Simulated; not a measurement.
# Preparing CaLa2S4 (I-42d) as a host crystal, part 3 of 3

Aim: the runs on the perfect crystal CaLa2S4 (I-42d) that a defect calculation needs first.

Plane-wave PAW DFT, PBEsol; relaxation of the host's cell and atoms; PAW set soft_1 (the session's first sound run).

So far. Step 3 (Dielectric tensors of the host): The principal values of the electronic dielectric tensor are 7.84, 7.84 and 7.91. The principal values of the static dielectric tensor are 19.33, 19.33 and 21.07.

### Step 7. Defect free supercell relaxed from displaced atoms

This step: plane-wave PAW DFT, PBEsol; relaxation of the defect-free supercell from random displacements, a test of the host's stability; PAW set soft_1.

Contents of pristine.rattled/input.yaml:

```yaml
crystal:
  lattice:
    - [8.5472012447, 0.0, 0.0]
    - [0.0, 8.5472012447, 0.0]
    - [0.0, 0.0, 8.5931235187]
  atoms:
    - { symbol: Ca, position: [0.0, 0.0, 0.0] }
    - { symbol: Ca, position: [0.5, 0.5, 0.5] }
    - { symbol: Ca, position: [0.0, 0.5, 0.25] }
    - { symbol: Ca, position: [0.5, 0.0, 0.75] }
    - { symbol: La, position: [0.3705702412, 0.75, 0.125] }
    - { symbol: La, position: [0.8705702412, 0.25, 0.625] }
    - { symbol: La, position: [0.25, 0.1294297588, 0.375] }
    - { symbol: La, position: [0.75, 0.6294297588, 0.875] }
    - { symbol: La, position: [0.1294297588, 0.75, 0.625] }
    - { symbol: La, position: [0.6294297588, 0.25, 0.125] }
    - { symbol: La, position: [0.25, 0.3705702412, 0.875] }
    - { symbol: La, position: [0.75, 0.8705702412, 0.375] }
    - { symbol: S, position: [0.0746326407, 0.8225486911, 0.3005567592] }
    - { symbol: S, position: [0.5746326407, 0.3225486911, 0.8005567592] }
    - { symbol: S, position: [0.3225486911, 0.0746326407, 0.0505567592] }
    - { symbol: S, position: [0.8225486911, 0.5746326407, 0.5505567592] }
    - { symbol: S, position: [0.3225486911, 0.4253673593, 0.1994432408] }
    - { symbol: S, position: [0.8225486911, 0.9253673593, 0.6994432408] }
    - { symbol: S, position: [0.1774513089, 0.4253673593, 0.5505567592] }
    - { symbol: S, position: [0.6774513089, 0.9253673593, 0.0505567592] }
    - { symbol: S, position: [0.4253673593, 0.8225486911, 0.4494432408] }
    - { symbol: S, position: [0.9253673593, 0.3225486911, 0.9494432408] }
    - { symbol: S, position: [0.0746326407, 0.6774513089, 0.9494432408] }
    - { symbol: S, position: [0.5746326407, 0.1774513089, 0.4494432408] }
    - { symbol: S, position: [0.1774513089, 0.0746326407, 0.6994432408] }
    - { symbol: S, position: [0.6774513089, 0.5746326407, 0.1994432408] }
    - { symbol: S, position: [0.4253673593, 0.6774513089, 0.8005567592] }
    - { symbol: S, position: [0.9253673593, 0.1774513089, 0.3005567592] }
basis:
  ecutwfc: 420
  xc_grid: 2
hamiltonian:
  xc: pbesol
  pseudopotentials: { kind: paw, paw: { folder: soft_1 }, xc_functional: pbe }
kpoints:
  mp_grid: { grid: [2, 2, 2], shift: [0.5, 0.5, 0.5] }
scf:
  occupations: { method: fermi_dirac, width: 0.01 }
  max_iter: 80
output:
  forces: true
relax:
  f_tol: 0.01
  max_steps: 120
  random_displacement: { amplitude: 0.08, seed: 8768 }
checkpoint:
  write: "../pristine.rattled.run"
  compress: false
  write_wavefunctions: false
  write_every: 100000
```

Started as:

```sh
> dft run input.yaml --threads 4 --pin off --max-ram 15073MiB --backend cpu --events-out ev --progress --plain --runs-dir out
```

Numbers of over 12 decimals in the logs are rounded to 6 here.

What it wrote:

```text
[...]
Crystal: 28 atoms, lattice volume = 627.768 Å³
Basis set: ecut = 420 eV, 12245 PW (Γ), exchange–correlation on 120×120×120 points (8 copies of the dense FFT grid, shifted against one another)
Bands: 140, of which v1, the nominal top of the filled ones, is band 112 counted from 1 (111 counted from 0)
Symmetry: 1 space group operations
k-points: 4 of 8 (time reversal used)
[...]
SCF iter   1: F=—  HF=-70689.996995 eV  |F-HF|=—  |Δ(HF+E_count)|=         —  Δρ=3.21e-2  dr2=1.04e1  ethr=3.10e-3  ⟨swp⟩=9.8  Hψ=2664  notcnv=0
[...]
SCF iter   8: F=-70687.146487 eV  HF=-70687.146487 eV  |F-HF|=1.88e-7  |Δ(HF+E_count)|=   1.28e-8  Δρ=5.26e-6  dr2=3.20e-7  ethr=1.12e-9  ⟨swp⟩=5.0  Hψ=1891  notcnv=0
SCF 1 converged in 8 iterations: F = -70687.146487 eV  dr2 = 3.20e-7
[...]
relax step   1: F+E_penalty+E_count = -70687.14648669 eV  Δ(F+E_penalty+E_count) = +0.000e0 eV  max|allowed force component| = 8.702e-1 eV/Å  Δτ_max = 0.0000 Å  (8 SCF iters, dr2 threshold 2.50e-6 eV, accepted)
[...]
relax step   2: F+E_penalty+E_count = -70687.19205795 eV  Δ(F+E_penalty+E_count) = -4.557e-2 eV  max|allowed force component| = 1.128e0 eV/Å  Δτ_max = 0.1949 Å  (5 SCF iters, dr2 threshold 4.73e-5 eV, accepted)
relax step   3: F+E_penalty+E_count = -70687.69818223 eV  Δ(F+E_penalty+E_count) = -5.061e-1 eV  max|allowed force component| = 2.676e-2 eV/Å  Δτ_max = 0.1141 Å  (5 SCF iters, dr2 threshold 7.95e-5 eV, accepted)
relax step   4: F+E_penalty+E_count = -70687.69818452 eV  Δ(F+E_penalty+E_count) = -2.285e-6 eV  max|allowed force component| = 2.669e-2 eV/Å  Δτ_max = 0.0000 Å  (4 SCF iters, accepted)
SCF iter   1: F=—  HF=-70687.699175 eV  |F-HF|=—  |Δ(HF+E_count)|=         —  Δρ=2.20e-4  dr2=6.90e-4  ethr=3.34e-6  ⟨swp⟩=3.0  Hψ=1085  notcnv=0  defer=76
[...]
SCF iter   5: F=-70687.698685 eV  HF=-70687.698685 eV  |F-HF|=3.89e-9  |Δ(HF+E_count)|=   2.15e-8  Δρ=2.03e-6  dr2=1.90e-8  ethr=4.46e-11  ⟨swp⟩=5.0  Hψ=2096  notcnv=0
SCF 5 converged in 5 iterations: F = -70687.698685 eV  dr2 = 1.90e-8
relax step   5: F+E_penalty+E_count = -70687.69868488 eV  Δ(F+E_penalty+E_count) = -5.004e-4 eV  max|allowed force component| = 1.670e-3 eV/Å  Δτ_max = 0.0073 Å  (5 SCF iters, accepted)
SCF converged after 5 iterations
Free energy (F): -70687.698685 eV
[...]
Internal energy: -70687.698685 eV  (E = F + TS)
E sigma→0 (E₀):  -70687.698685 eV
Fermi energy:    9.906680 eV
[...]
--- Forces (eV/Å), atoms counted from 1 ---
  atom   1  Ca     0.00031746     0.00002672     0.00167138
  atom   2  Ca    -0.00076971    -0.00020370     0.00041682
  atom   3  Ca     0.00029314     0.00006934    -0.00023840
  atom   4  Ca    -0.00060973    -0.00047767    -0.00001943
  atom   5  La    -0.00099552     0.00015050     0.00042421
  atom   6  La     0.00111269     0.00062307     0.00059923
  atom   7  La     0.00049507     0.00061708    -0.00039725
  atom   8  La    -0.00029003     0.00041137     0.00012226
  atom   9  La     0.00015778    -0.00022116     0.00043851
  atom  10  La    -0.00023561    -0.00051387     0.00006568
  atom  11  La     0.00010690    -0.00077934    -0.00031395
  atom  12  La    -0.00056351     0.00004218     0.00001091
  atom  13  S      0.00025166    -0.00072190     0.00008913
  atom  14  S     -0.00008890    -0.00112594     0.00053456
  atom  15  S      0.00002289     0.00010766     0.00043186
  atom  16  S     -0.00052105    -0.00032670    -0.00040924
  atom  17  S     -0.00045278     0.00005242     0.00023543
  atom  18  S     -0.00147001    -0.00005893     0.00036165
  atom  19  S      0.00010892     0.00016135    -0.00020107
  atom  20  S      0.00062278     0.00011715    -0.00024745
  atom  21  S     -0.00031844    -0.00077653    -0.00089565
  atom  22  S      0.00012839    -0.00021242    -0.00061762
  atom  23  S      0.00091843     0.00067345    -0.00068400
  atom  24  S      0.00020159     0.00112819    -0.00016917
  atom  25  S      0.00017466    -0.00028091     0.00020688
  atom  26  S      0.00117349     0.00017801    -0.00030473
  atom  27  S      0.00026256     0.00064466    -0.00043490
  atom  28  S      0.00000111     0.00069061    -0.00063449
  max |Σ_I F_I| component: 4.12e-5 eV/Å
--- Relaxed structure (5 steps of the walk, 5 accepted, 0 SCFs on fresh bases) ---
  F+E_penalty+E_count = -70687.69868488 eV   max|allowed force component| = 1.670e-3 eV/Å
  atoms:
    - { symbol: Ca, position: [0.000131, 0.000206, -0.000117] }
    - { symbol: Ca, position: [0.500160, 0.500213, 0.499954] }
    - { symbol: Ca, position: [0.000133, 0.500207, 0.249995] }
    - { symbol: Ca, position: [0.500160, 0.000224, 0.749975] }
    - { symbol: La, position: [0.370759, 0.750215, 0.124979] }
    - { symbol: La, position: [0.870721, 0.250209, 0.624961] }
    - { symbol: La, position: [0.250125, 0.129592, 0.374971] }
    - { symbol: La, position: [0.750141, 0.629592, 0.874977] }
    - { symbol: La, position: [0.129550, 0.750209, 0.624971] }
    - { symbol: La, position: [0.629528, 0.250211, 0.124971] }
    - { symbol: La, position: [0.250127, 0.370834, 0.874979] }
    - { symbol: La, position: [0.750161, 0.870818, 0.374969] }
    - { symbol: S, position: [0.074944, 0.822848, 0.300478] }
    - { symbol: S, position: [0.574931, 0.322872, 0.800463] }
    - { symbol: S, position: [0.322760, 0.075003, 0.050459] }
    - { symbol: S, position: [0.822786, 0.575017, 0.550487] }
    - { symbol: S, position: [0.322773, 0.425412, 0.199467] }
    - { symbol: S, position: [0.822810, 0.925413, 0.699466] }
    - { symbol: S, position: [0.177515, 0.425414, 0.550476] }
    - { symbol: S, position: [0.677502, 0.925411, 0.050477] }
    - { symbol: S, position: [0.425365, 0.822853, 0.449498] }
    - { symbol: S, position: [0.925329, 0.322835, 0.949480] }
    - { symbol: S, position: [0.074914, 0.677563, 0.949487] }
    - { symbol: S, position: [0.574927, 0.177554, 0.449469] }
    - { symbol: S, position: [0.177513, 0.075016, 0.699463] }
    - { symbol: S, position: [0.677486, 0.575000, 0.199486] }
    - { symbol: S, position: [0.425337, 0.677578, 0.800499] }
    - { symbol: S, position: [0.925334, 0.177568, 0.300491] }
```

Elapsed: 20 s, on 4 threads of Intel Xeon 6975P-C (Granite Rapids), shared host; peak memory 1.9 GiB; 78 s of CPU time.

The steps of the relaxation:

| step | energy less that of the first step (eV) | largest force component (eV/Å) |
| --- | --- | --- |
| 1 | 0.0000 | 0.8702 |
| 2 | -0.0456 | 1.1276 |
| 3 | -0.5517 | 0.0268 |
| 4 | -0.5517 | 0.0267 |
| 5 | -0.5522 | 0.0017 |

The relaxation ends 20 meV an atom lower than the displaced start, with a largest force component of 0.0017 eV/Å.

### Step 8. Summary of results

```
primitive cell vectors, lengths                                      : 7.415, 7.415, 7.415 Å
electronic dielectric constant                                       : principal values (7.84, 7.84, 7.91)
static dielectric constant                                           : principal values (19.33, 19.33, 21.07)
gap on the k-mesh of the response run (PBEsol)                       : 1.93 eV
supercell relaxed in its symmetry less the displaced and relaxed one : 0.000 eV
energy an atom at the zone centre alone less that on the dense mesh  : 0.127 eV
```

**Reading.** Step 7: The energy fell by 0.552 eV from the randomly displaced start; the atoms end within 0.005 Å of the sites as typed, once the mean shift is taken out. The displaced cell ends within 0.01 eV of the symmetric one relaxed in its symmetry, so no lower structure shows in this supercell. The k-mesh can miss the band edges, so this gap is an upper bound at this level. All at zero temperature.

[Logs are printed without paths, hosts, clocks, repeated set-up lines and the standing remarks that a program may print on its own settings, such as how far it seeks lower states.]

[Hosts, paths, dates, database ids (printed as entryN), source tags and the programs' standing remarks are cut or masked in the printed files.]

[Runs of the host that timed out are not shown.]

[For some hosts the program warned that the k-mesh of the response run may be too coarse for force constants and the static dielectric constant; such warnings are not always shown.]
